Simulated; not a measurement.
System: GaP, space group F-43m.

Symmetry: F-43m, No. 216, cubic system. Conventional cell: a = 5.506 Å, b = 5.506 Å, c = 5.506 Å, α = 90.00°, β = 90.00°, γ = 90.00°. Nearest to Ga lie 4 P at 2.38 Å. Nearest to P lie 4 Ga at 2.38 Å. Farther neighbours are not listed.

```xyz
2
Lattice="0.0000 2.7530 2.7530 2.7530 0.0000 2.7530 2.7530 2.7530 0.0000" Properties=species:S:1:pos:R:3 pbc="T T T"
Ga    0.0000    0.0000    0.0000
P     1.3765    1.3765    1.3765
```

Level of theory: DFT PBE, scalar-relativistic, plane waves, PAW. Settings: cutoff 420 eV, 8×8×8 k-mesh, fixed occupations, 4×4×4 q-mesh. The log warns that the k-mesh is coarse for the response calculation and asks for a check on a denser one.

No LO-TO term.

Question: Give the vibrational modes at Γ at this level of theory.

2 atoms give 6 modes, of which three are translations at zero and 3 are optical. In the optical mode the centre of mass rests, so P takes the share M(Ga)/(M(P) + M(Ga)) = 69 % of the kinetic energy. The highest mode in this list at Γ, 344.7 cm⁻¹, has its largest share on P (69 % of the kinetic energy).

No LO-TO term. The modes at Γ (shares of kinetic energy by element, %):

| mode | frequency (cm⁻¹) | symmetry | Ga % | P % |
| --- | --- | --- | --- | --- |
| 1 | 0.0 | T2 | 69 | 31 |
| 2 | 0.0 | T2 | 69 | 31 |
| 3 | 0.0 | T2 | 69 | 31 |
| 4 | 344.7 | T2 | 31 | 69 |
| 5 | 344.7 | T2 | 31 | 69 |
| 6 | 344.7 | T2 | 31 | 69 |

Displacements in mode 4 (344.7 cm⁻¹), the largest set to 1:
```
Ga1  0.24 -0.44 -0.19
P2  -0.55  1.00  0.42
```

Measured cost of this study's runs, whether or not they are used above (PBE, GaP, 2 atoms, cutoff 420 eV), all on 2 threads of Intel Xeon 6975P-C (Granite Rapids), shared host:

| run | k-mesh | q-mesh | runs | wall time |
| --- | --- | --- | --- | --- |
| SCF | 6×6×6 | – | 1 | 1 s |
| cell relaxation | 8×8×8 | – | 2 | 4.8 to 5.4 s each |
| DFPT phonons | 8×8×8 | 4×4×4 | 6 | 1.8 to 1.9 min each |
| SCF | 8×8×8 | – | 5 | 0.71 to 0.87 s each |

[Logs are printed without paths, hosts, clocks, repeated set-up lines and the standing remarks that a program may print on its own settings, such as how far it seeks lower states.]

[Hosts, paths, dates, database ids (printed as entryN), source tags and the programs' standing remarks are cut or masked in the printed files.]

[A step with changed settings may run another functional than the one named; its input shows which.]
